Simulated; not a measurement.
## YBRh3 (Pm-3m): heat capacity C_V against temperature, fitted and tested on a withheld row

System: YBRh3 (Pm-3m), 1 Y, 1 B and 3 Rh in the cell. Cell as run: a = 4.149, b = 4.149, c = 4.149 Å, angles 90.0, 90.0, 90.0°, 5 atoms. From the study “YBRh3 (Pm-3m): phonons and vibrational spectra”.

Method: DFT PBEsol, scalar-relativistic, plane waves, PAW; PAW set soft_1. Settings shared by all rows: cutoff 420 eV, 8×8×8 k-mesh, 4×4×4 q-mesh, Methfessel-Paxton occupations, smearing width 0.2 eV, PAW set soft 1. The phonon runs are without spin polarisation, although the cell has an odd electron count. These are harmonic frequencies at zero temperature: anharmonic shifts, linewidths and thermal expansion are left out.

Harmonic thermodynamic functions per atom, from the density of states. Interpolated from a 4×4×4 q mesh.

Results; the value marked ? is withheld:

| temperature (K) | heat capacity C_V (J/mol-atom/K) |
| --- | --- |
| 0 | 0.00 |
| 50 | 5.72 |
| 100 | 13.68 |
| 200 | 19.29 |
| 300 | 21.66 |
| 400 | 22.87 |
| 500 | 23.53 |
| 600 | ? |
| 700 | 24.18 |
| 800 | 24.35 |
| 900 | 24.47 |
| 1000 | 24.56 |

**Question.** Fit the rows given and predict the heat capacity C_V at temperature = 600 K.

**Law.** At high temperature the harmonic heat capacity approaches 3R as C_V = 3R (1 − Θ²/20T² + b/T⁴), a parabola in 1/T², with Θ the second-moment Debye temperature. Only rows above 0.85 × 3R are used. In symbols, C_V = c0 + c1 w + c2 w², w = 10⁴/T², with heat capacity C_V in J/mol-atom/K.

**Fit.** Least squares on 7 rows gives c0 = 24.9217, c1 = -37.6001 and c2 = 74.32.

| temperature (K) | w | computed | fit | computed − fit |
| --- | --- | --- | --- | --- |
| 300 | 0.11111 | 21.66 | 21.661 | -0.001 |
| 400 | 0.0625 | 22.87 | 22.862 | 0.008 |
| 500 | 0.04 | 23.53 | 23.537 | -0.007 |
| 700 | 0.020408 | 24.18 | 24.185 | -0.005 |
| 800 | 0.015625 | 24.35 | 24.352 | -0.002 |
| 900 | 0.012346 | 24.47 | 24.469 | 0.001 |
| 1000 | 0.01 | 24.56 | 24.553 | 0.007 |

The intercept, 24.92, stands against 3R = 24.94 J/(mol K). From the linear term, Θ = √(−20 × 10⁴ c1 / c0) = 549 K.

**Prediction.** At temperature = 600 K, w = 0.027778, so the law predicts 23.935 J/mol-atom/K. The computed value is 23.93 J/mol-atom/K, within one unit of its last digit of the prediction. The row lies between fitted rows, so this is an interpolation. The miss is of the size of the rounding of the printed values.

Cost of the run (DFPT phonons, PBEsol, YBRh3, 5 atoms, k-mesh 8×8×8, cutoff 420 eV, q-mesh 4×4×4): 24 min of wall time on 4 threads of Arm Neoverse V1, shared host.

[Hosts, paths, dates, database ids (printed as entryN), source tags and the programs' standing remarks are cut or masked in the printed files.]
